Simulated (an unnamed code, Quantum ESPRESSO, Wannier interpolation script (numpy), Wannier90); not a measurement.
# VAu4: Hall conductivities by two programs, part 3 of 3

The same cell of VAu4 goes through two programs. Which numbers are robust?

unnamed code, and Quantum ESPRESSO with Wannier90; PBE, plane waves, spinors with spin–orbit coupling; Wannier interpolation.

So far. Step 4 (Interpolation on dense meshes): On the meshes from coarse to fine the spin Hall component z:xy at 300 K reads 456, 453 and 451 (hbar/e) S/cm. The last step changes it by under 1 %, so at the Fermi energy the sum has settled for this model. Step 5 (SCF on spinors, Quantum ESPRESSO): The run ends ferromagnetic, in the typed pattern.

**9. Berry-phase sums**

Level of this step: Wannier interpolation of PBE plane-wave DFT on spinors with spin-orbit coupling, PseudoDojo norm-conserving fully relativistic potentials; rigid bands, intrinsic parts; majority spin along the axis (Wannier interpolation script (numpy)).

The same sums are made on Wannier90's model.

A script takes Wannier90's subspace and gauge as they are, with no iterations of its own, and reads the exact spin matrices. Pairs of states closer than 0.02 eV are damped in the spin and orbital sums (the key broadening serves the optics alone). Meshes are rounded to multiples of the Wannier mesh, and the results are averaged over the point group, which imposes its zeros and equalities. Vectors are given as (σ_yz, σ_zx, σ_xy). The axis is that of the majority spin, which the programs print as a positive magnetization (up less down electrons); the magnetic moment of electrons points against their spin, so papers that count along it give the other sign.

Contents of berry.in:

```
seed = w
model = wannier90
reduce_mesh = true
fermi_energy = 19.49367
temperature = 300
threads = 8
electrons = 49
moments = -0.000 -0.000 1.897  -0.000 0.000 -0.008  -0.000 0.000 -0.008  0.000 -0.000 -0.008  0.000 -0.000 -0.008
meshes = 16 16 16  36 36 36  56 56 56
outer_window = 9.69 58.71
frozen_window = 9.69 22.49
broadening = 0.1
plane = -0.0 -0.5 -0.5  0 1 0  0 0 1
plane_points = 61
node_window = 0.2
node_mesh = 10
```

The run is started by

```bash
python berry.py berry.in
```

What it wrote:

```text
Wannier interpolation of Berry-phase quantities

 bands 182, functions 90, k-points 64 (4 4 4), neighbours 12
 states in the outer window: 170 to 180; frozen: 56 to 60
 subspace: Omega_I = 68.4152 A^2 [...]; least singular value of the projections 1.75e-01; [...]; share on the trial orbitals 0.9962
 total spread 118.4873 A^2
   n      centre (A)                     spread (A^2)
   1    0.0000    0.0000    0.0000     1.9537
   2    0.0000    0.0000    0.0000     2.0373
   3    0.0000    0.0000    0.0000     2.0504
   4    0.0000    0.0000    0.0000     2.1554
   5    0.0000    0.0000    0.0000     2.0480
   6    0.0000    0.0000    0.0000     2.1540
[...]
sums are averaged over 8 operations of the point group (0 with time reversal)
 Fermi level of the model for 49 electrons at 300 K: 19.5009 eV (+7 meV from the typed one)
 model ready after 30 s

 anomalous Hall conductivity at the Fermi level (S/cm)
   mesh            T = 0: yz          zx          xy    |  T: yz          zx          xy       seconds   points summed
   16   16   16          0.0         0.0     -1207.9  |         0.0         0.0     -1143.8      17.9      4096
   36   36   36          0.0         0.0     -1165.3  |         0.0         0.0     -1140.2      29.8      6720
   56   56   56          0.0         0.0     -1197.1  |         0.0         0.0     -1175.6      97.8     24064
 mesh 16 16 16: spin Hall z:xy x:yz y:zx     456.6     620.1     720.2; orbital     640.6     276.1     891.4; Nernst   0.000   0.000   1.130
 mesh 36 36 36: spin Hall z:xy x:yz y:zx     452.9     637.5     734.9; orbital     638.3     192.9     901.1; Nernst   0.000   0.000   1.229
 mesh 56 56 56: spin Hall z:xy x:yz y:zx     449.5     638.6     736.3; orbital     637.4     208.3     902.4; Nernst   0.000   0.000   1.187
 largest part removed by the averaging on the shifted mesh 16 16 16 (noise of model and mesh): ahc 30, shc 120, ohc 127

 at the Fermi level, T = 300 K: states below 49.000, density of states 4.026 /eV a cell
 anomalous Nernst conductivity yz zx xy (A/(m K)):     0.000     0.000     1.187
 plasma energies xx yy zz (eV):    2.916    2.916    3.209
 spin moment of the model (muB):    0.000    0.000    1.976
 orbital moment about the atoms (muB):   0.0000   0.0000   0.0823
 spin Hall conductivity ((hbar/e) S/cm); rows current, columns field
   x         0.0        0.0      329.9
             0.0        0.0      638.6
           -99.8     -736.3        0.0
   y         0.0        0.0     -638.6
             0.0        0.0      329.9
           736.3      -99.8        0.0
   z       -50.6      449.5        0.0
          -449.5      -50.6        0.0
             0.0        0.0      -50.4
 orbital (atom-centred) Hall conductivity ((hbar/e) S/cm); rows current, columns field
   x         0.0        0.0      207.7
             0.0        0.0      208.3
            96.9     -902.4        0.0
   y         0.0        0.0     -208.3
             0.0        0.0      207.7
           902.4       96.9        0.0
   z      -216.8      637.4        0.0
          -637.4     -216.8        0.0
             0.0        0.0     -658.9
[...]
curvature map on 61 x 61 points: largest |Omega| x y z (A^2)      326.0      846.5      146.6

 touching points of neighbouring bands within 0.2 eV: 40 found (44 s; the search isn't exhaustive)
    k (fractional)              lower band  E-EF (eV)  Chern number
   0.3934  -0.3934   0.4283       49      -0.044 line or unresolved
  -0.3685   0.4833   0.0329       49       0.178       -1
   0.1035  -0.1035  -0.4854       48       0.048 line or unresolved
  -0.0650   0.1947  -0.1766       47      -0.175 line or unresolved
   0.2226   0.2226   0.2774       50       0.171       +1
   0.4283  -0.4283  -0.3934       49      -0.044 line or unresolved
  -0.0752  -0.0752  -0.4248       49       0.179 line or unresolved
   0.4248   0.4248   0.0752       49       0.179 line or unresolved
  -0.3793   0.3793   0.4240       49      -0.047 line or unresolved
  -0.4026   0.4026  -0.0858       48      -0.031 line or unresolved
   0.0752   0.0752   0.4248       49       0.179 line or unresolved
  -0.2349   0.2349   0.2338       48      -0.096 line or unresolved
  -0.2774  -0.2774  -0.2226       50       0.171       +1
  -0.3235  -0.3235   0.3235       50       0.043       +1
   0.4408  -0.2350   0.3507       50       0.104       +1
  -0.3787   0.3787  -0.3509       49      -0.077 line or unresolved
   0.3947   0.3950  -0.3948       51       0.135 line or unresolved
  -0.4248  -0.4248  -0.0752       49       0.179 line or unresolved
  -0.0329   0.1478  -0.4833       49       0.178       -1
  -0.0833   0.0833   0.3974       48      -0.033 line or unresolved
  -0.3790  -0.2549  -0.1145       50       0.152       -1
   0.0329  -0.1478   0.4833       49       0.178       +1
  -0.4335   0.2378   0.3355       48      -0.144       +1
   0.2512  -0.2512  -0.2410       48      -0.119 line or unresolved
   0.3790   0.2549   0.1145       50       0.152       +1
   0.2516   0.1145   0.3790       50       0.152       -1
   0.3685  -0.4833  -0.0329       49       0.178       +1
  -0.4441  -0.3575   0.4546       51       0.113 line or unresolved
   0.4050   0.1279   0.1179       50       0.123 line or unresolved
  -0.1122   0.3996   0.0559       49      -0.152       +1
  -0.4546  -0.3470   0.3575       51       0.113 line or unresolved
  -0.1145  -0.2516  -0.2549       50       0.152       +1
   0.2659  -0.2659  -0.2556       48      -0.139 line or unresolved
  -0.3478  -0.3478  -0.1522       50       0.162 line or unresolved
  -0.3681   0.3681  -0.0651       48      -0.028 line or unresolved
  -0.1924  -0.4936  -0.1030       50       0.158       +1
   0.0650  -0.1947   0.1766       47      -0.175 line or unresolved
  -0.4766   0.4751   0.0871       48       0.155 line or unresolved
   0.1924   0.4936   0.1030       50       0.158       -1
  -0.2643   0.2643  -0.2703       48      -0.144 line or unresolved

 done after 269 s
```

It took 4.5 min on 8 threads of Arm Neoverse V2, shared host; peak memory 1.9 GiB.

The model follows the run's bands within 1.5 eV of the Fermi energy to 5.8 meV r.m.s. and 42 meV at worst, inside the 50 and 400 meV that were set as limits.

On the meshes from coarse to fine the Hall conductivity along the spin axis at 300 K reads -1144, -1140 and -1176 S/cm. The last step changes it by about 3 %.

On the meshes from coarse to fine the spin Hall component z:xy at 300 K reads 457, 453 and 450 (hbar/e) S/cm. The last step changes it by under 1 %, so at the Fermi energy the sum has settled for this model.

**10. Side by side**

Potentials: norm-conserving in the unnamed code, norm-conserving in Quantum ESPRESSO (the same PseudoDojo files). Cutoffs 910 and 966 eV, self-consistent meshes 6×6×6 and 6×6×6, smearing 0.05 and 0.05 eV.

```
                                              quantity   unnamed  Quantum ESPRESSO
          Hall conductivity along the spin axis (S/cm)     -1183             -1176
                spin Hall conductivity ((hbar/e) S/cm)       451               450
miss along the path near the Fermi energy, r.m.s. (eV)  0.005809            0.0058
```

The runs together. Anomalous Hall conductivity against shift of the Fermi energy, zero at the neutral filling:

```
shift of the Fermi energy (eV)  unnamed (S/cm)  Quantum ESPRESSO (S/cm)
                         -1.50            573                      559
                         -1.40            378                      362
                         -1.30            140                      139
                         -1.20            125                      134
                         -1.10            119                      132
                         -1.00            101                      103
                         -0.90            109                      118
                         -0.80           44.4                     53.6
                         -0.65           -113                     -109
                         -0.55           -309                     -308
                         -0.45           -324                     -316
                         -0.35           -575                     -531
                         -0.25          -1024                     -982
                         -0.15           -946                     -911
                         -0.05          -1088                    -1057
                          0.00          -1183                    -1176
                          0.05          -1211                    -1229
                          0.15          -1072                    -1125
                          0.25           -833                     -830
                          0.35           -281                     -317
                          0.45           -340                     -347
                          0.55           -352                     -355
                          0.65           -277                     -275
                          0.80           -108                    -93.8
                          0.90            143                      151
                          1.00            355                      354
                          1.10            107                      113
                          1.20           -223                     -223
                          1.30            202                      186
                          1.40            948                      944
                          1.50            835                      847
```

**11. Size in conductance quanta**

The volume an atom is 16.98 Å³, and its cube root, d = 2.57 Å, serves as a length scale. One conductance quantum over that length gives (e²/h)/d = 3.874×10⁻⁵ S / 2.57×10⁻⁸ cm = 1507 S/cm. The computed -1176 S/cm is -0.78 of that. For a sample with a resistivity of 50 μΩ cm (σ = 2×10⁴ S/cm, a value assumed for the example) the Hall angle would be -1176/20000 = -5.9 %.

**12. What came out**

```
Hall conductivity along the spin axis, unnamed          : -1183 S/cm
Hall conductivity along the spin axis, Quantum ESPRESSO : -1176 S/cm
spin Hall conductivity, unnamed                         : 451 (hbar/e) S/cm
spin Hall conductivity, Quantum ESPRESSO                : 450 (hbar/e) S/cm
```

**Reading.** The Hall conductivities, -1183 and -1176, differ by 0.59 % of the larger, which lies inside the last mesh step of the sums (36), so no difference between the programs is shown. The spin Hall conductivities, 451 and 450, differ by 0.22 % of the larger. A shift of the Fermi energy by ±0.1 eV moves the largest component of the unnamed-code model between -1216 and -971 S/cm. Leaving out the off-diagonal position elements (the tight-binding limit) moves the Hall vector by 0.20 %. Over the scan the two curves (xy) lie furthest apart at a shift of 0.15 eV (-1072 against -1125), which is 4.3 % of the larger curve's peak. Both models are summed by one script on like meshes, so this tests the states and the Wannier functions, not the sum. The spin operators differ too: projected for the unnamed code, exact for Quantum ESPRESSO. postw90, at 0 K, on coarse meshes and at the typed Fermi energy, gives a Hall vector of (-21, -7, -959) S/cm on 12×12×12 and a spin Hall component z:xy of 368 on 12×12×12; sums at 0 K on such meshes scatter, so these are rough checks. The self-consistent runs give net moments of 1.97 and 1.97 μB a cell. In the results only the spin Hall component with the spin along the moments is given; where spin–orbit splittings are small, it also hangs on the damping of close pairs (0.02 eV here). Only the intrinsic part is computed; wherever there are carriers, scattering adds side-jump and skew parts of either sign. The typed magnetic state was kept; it was not shown to be the lowest, and a real sample may order otherwise. The cell comes from a database of computed structures and need not be a phase that has been made.

[Logs and program files are shortened in this print: banners, set-up blocks, solver, clock and traceback lines can be left out without a mark of their own.]

[Logs are printed without paths, hosts, clocks, repeated set-up lines and the standing remarks that a program may print on its own settings, such as how far it seeks lower states.]

[Hosts, paths, dates, database ids (printed as entryN), source tags and the programs' standing remarks are cut or masked in the printed files.]

[Where a cell is said to come from a database of computed structures, the database is the Materials Project.]

[Lattice constants of own cells that a recipe calls measured were typed without a cited source.]

[This study's Quantum ESPRESSO runs used version 7.5.]
